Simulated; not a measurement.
# Straining Cs2AgBiF6 (Fm-3m): density functionals against G0W0, part 3 of 3

Wanted: gap changes of Cs2AgBiF6 (Fm-3m) under several strains (per length; ions relaxed at each).

A semilocal functional, HSE06 and G0W0, plane waves, PAW. Known limits of the many-body steps: not at the basis limit; d shell near the gap, gap tends to lie low; no spin-orbit coupling; coarse k mesh.

So far. Step 20 (Biaxial in xy -4.0 %: G0W0): The gap on the mesh goes from 2.44 eV to 4.39 eV, a correction of +1.95 eV. Between the two edge states, bare exchange in place of the xc potential would open the gap by 10.25 eV, and correlation takes back 8.30 eV. Step 21 (Biaxial in xy -4.0 %: HSE06): The gap stands +1.55 eV against PBE.

In doubt: one-shot GW on d or f shells is unsure (steps 4, 8, 12, 16, 20, 24), so the values of those runs are not to be relied on.

### 23. Uniaxial along x +2.0 %: PBE

Contents of input.yaml:

```yaml
crystal:
  lattice:
    - [0.0, 4.6740694725, 4.6740694725]
    - [4.767550862, 0.0, 4.6740694725]
    - [4.767550862, 4.6740694725, 0.0]
  atoms:
    - { symbol: Cs, position: [0.75, 0.75, 0.75] }
    - { symbol: Cs, position: [0.25, 0.25, 0.25] }
    - { symbol: Ag, position: [0.5, 0.5, 0.5] }
    - { symbol: Bi, position: [0.0, 0.0, 0.0] }
    - { symbol: F, position: [0.7615732023, 0.2384267977, 0.2384267977] }
    - { symbol: F, position: [0.2422392433, 0.2422392433, 0.7577607567] }
    - { symbol: F, position: [0.2384267977, 0.7615732023, 0.7615732023] }
    - { symbol: F, position: [0.2422392433, 0.7577607567, 0.2422392433] }
    - { symbol: F, position: [0.7577607567, 0.2422392433, 0.7577607567] }
    - { symbol: F, position: [0.7577607567, 0.7577607567, 0.2422392433] }
kpoints:
  mp_grid: { grid: [4, 4, 4] }
  band_path:
    path:
      - [0.0, 0.0, 0.0]
      - [0.5, 0.0, 0.5]
      - [0.625, 0.25, 0.625]
      - [0.375, 0.375, 0.75]
      - [0.5, 0.5, 0.5]
      - [0.5, 0.25, 0.75]
      - [0.5, 0.4, 0.6]
    npoints: 1
hamiltonian:
  xc: pbe
  pseudopotentials: { kind: paw, paw: { folder: soft_1 } }
scf:
  occupations: { method: fermi_dirac, width: 0.02 }
  n_extra_bands: 7
output:
  eigenvalues: true
  forces: true
  stress: true
```

The run is started by

```console
$ dft run input.yaml --threads 2 --pin off --max-ram 92160MiB --backend cuda --events-out ev --progress --plain --runs-dir out --devices 1 --max-vram 13GiB
```

Wall time 6.8 s (1 × NVIDIA H100 80GB HBM3 (shared by 6 runs) with 2 threads of AMD EPYC 7R13 (Zen 3), shared host); peak memory 0.99 GiB; 9.3 s of CPU time.

This step gave:

* pressure: 1.614 GPa
* gap: 2.662 eV
* valence top at: X
* conduction bottom at: L
* least direct gap: 3.403 eV

The gap is indirect, with the least direct gap 0.74 eV higher.

### 24. Uniaxial along x +2.0 %: G0W0

This step: G0W0 on PBE, plane waves, PAW; PAW set soft_1.

input.yaml, the sections that differ from step 23:

```yaml
kpoints:
  mp_grid: { grid: [2, 2, 2] }
scf:
  occupations: { method: fixed }
gw:
  n_empty_bands: 768
  ecut_chi: 140
  qp_bands: [v3, c3]
  qp_kpoints: band_edges
  screening: { model: contour_deformation }
# crystal, hamiltonian: as in step 23
# output: removed
```

Wall time 19 s (1 × NVIDIA H100 80GB HBM3 (shared by 6 runs) with 2 threads); peak memory 1.8 GiB.

Numbers from this step:

| Quantity | Value |
| --- | --- |
| bands summed | 815 |
| RPA ε∞ on this mesh (eigenvalues) | 2.835, 2.869, 2.869 |
| plane waves in the screening matrix | 773 |
| G0W0 gap on the mesh | 4.781 eV |
| k of the valence top | -0.5, 0, -0.5 |
| k of the conduction bottom | 0, 0, -0.5 |
| starting gap on the mesh | 2.654 eV |
| least direct G0W0 gap on the computed points | 5.879 eV |

The gap on the mesh goes from 2.65 eV to 4.78 eV, a correction of +2.13 eV. Between the two edge states, bare exchange in place of the xc potential would open the gap by 10.29 eV, and correlation takes back 8.16 eV.

### 25. Uniaxial along x +2.0 %: HSE06

This step: DFT, HSE06, plane waves, PAW; PAW set soft_1.

Changes to input.yaml since step 24:

```diff
@@ -18,4 +18,14 @@
   mp_grid: { grid: [2, 2, 2] }
+  band_path:
+    path:
+      - [0.0, 0.0, 0.0]
+      - [0.5, 0.0, 0.5]
+      - [0.625, 0.25, 0.625]
+      - [0.375, 0.375, 0.75]
+      - [0.5, 0.5, 0.5]
+      - [0.5, 0.25, 0.75]
+      - [0.5, 0.4, 0.6]
+    npoints: 1
 hamiltonian:
-  xc: pbe
+  xc: hse06
   pseudopotentials: { kind: paw, paw: { folder: soft_1 } }
@@ -23,7 +33,4 @@
   occupations: { method: fixed }
-gw:
-  n_empty_bands: 768
-  ecut_chi: 140
-  qp_bands: [v3, c3]
-  qp_kpoints: band_edges
-  screening: { model: contour_deformation }
+  n_extra_bands: 7
+output:
+  eigenvalues: true
```

Run time: 26 s. Hardware: 1 × NVIDIA H100 80GB HBM3 (shared by 6 runs) with 2 threads; peak memory 1.2 GiB; 36 s of CPU time.

This step gave:

| Property | Result |
| --- | --- |
| gap | 4.279 eV |
| valence top at | X |
| conduction bottom at | L |
| least direct gap | 5.106 eV |

The gap stands +1.62 eV against PBE.

### 26. Gaps under strain

Gaps in eV; G0W0 is the start's gap plus the shift on one mesh and one count of bands for all cells.

```tsv
strain	PBE	G0W0@PBE	HSE06	change, PBE	change, G0W0@PBE	change, HSE06
unstrained	2.68	4.78	4.29	-	-	-
hydrostatic -3.0 %	2.56	4.49	4.11	−0.124	−0.288	−0.180
uniaxial along z -3.0 %	2.52	4.54	4.10	−0.166	−0.241	−0.195
biaxial in xy -4.0 %	2.46	4.39	4.01	−0.227	−0.387	−0.282
uniaxial along x +2.0 %	2.66	4.78	4.28	−0.020	+0.002	−0.012
```

### 27. Summary of results

| Item | Value |
| --- | --- |
| unstrained | PBE 2.68, G0W0@PBE 4.78, HSE06 4.29 eV |
| hydrostatic -3.0 % | PBE 2.56, G0W0@PBE 4.49, HSE06 4.11 eV |
| uniaxial along z -3.0 % | PBE 2.52, G0W0@PBE 4.54, HSE06 4.10 eV |
| biaxial in xy -4.0 % | PBE 2.46, G0W0@PBE 4.39, HSE06 4.01 eV |
| uniaxial along x +2.0 % | PBE 2.66, G0W0@PBE 4.78, HSE06 4.28 eV |

In words: Hydrostatic -3.0 %: the G0W0@PBE gap changes by −0.29 eV. Uniaxial along z -3.0 %: the G0W0@PBE gap changes by −0.24 eV. Biaxial in xy -4.0 %: the G0W0@PBE gap changes by −0.39 eV. Uniaxial along x +2.0 %: the G0W0@PBE gap changes by under 0.03 eV, which these settings can't resolve. The slope for hydrostatic strain is +0.096 eV for each per cent, between hydrostatic -3.0 % and unstrained. The slope for uniaxial z strain is +0.080 eV for each per cent, between uniaxial along z -3.0 % and unstrained. The slope for biaxial xy strain is +0.097 eV for each per cent, between biaxial in xy -4.0 % and unstrained. PBE misses the unstrained G0W0@PBE gap by −2.10 eV but its changes by 0.164 eV at most. HSE06 misses the unstrained G0W0@PBE gap by −0.49 eV but its changes by 0.108 eV at most. Levels are read on the mesh, at the zone's corners and at the band edges found on the unstrained path, so a valley that moves off them is missed. The count of screening plane waves jumps between cells, which leaves noise of a few hundredths of an eV in G0W0. The 2×2×2 mesh is coarse for this cell (its supercell is 13 Å along the shortest edge). The RPA ε∞ on it, from the PBE start, is 2.91; such meshes misread the long-range screening, most where the gap is narrow. Where an edge is built on 6p states of lead, bismuth or thallium, scalar-relativistic gaps usually stand too wide, by a few tenths to over one eV. A d shell, filled or nearly so, lies near the gap. One-shot GW converges very slowly in bands there, not always from below, and on a semilocal start the gap tends to come out low; starts rich in exact exchange can overshoot instead. The many-body steps are scalar-relativistic: spin-orbit coupling is not in them.

[Paths, hosts, dates, memory and timing lines, banners, echoed tables and standing remarks are left out of the program output.]

[Logs are printed without paths, hosts, clocks, repeated set-up lines and the standing remarks that a program may print on its own settings, such as how far it seeks lower states.]

[Runs of the session that timed out or met a known fault of the program may be left out.]

[Cells called generated may have been cut or substituted from an entry of the Crystallography Open Database or the Materials Project.]

[Hosts, paths, dates, database ids (printed as entryN), source tags and the programs' standing remarks are cut or masked in the printed files.]
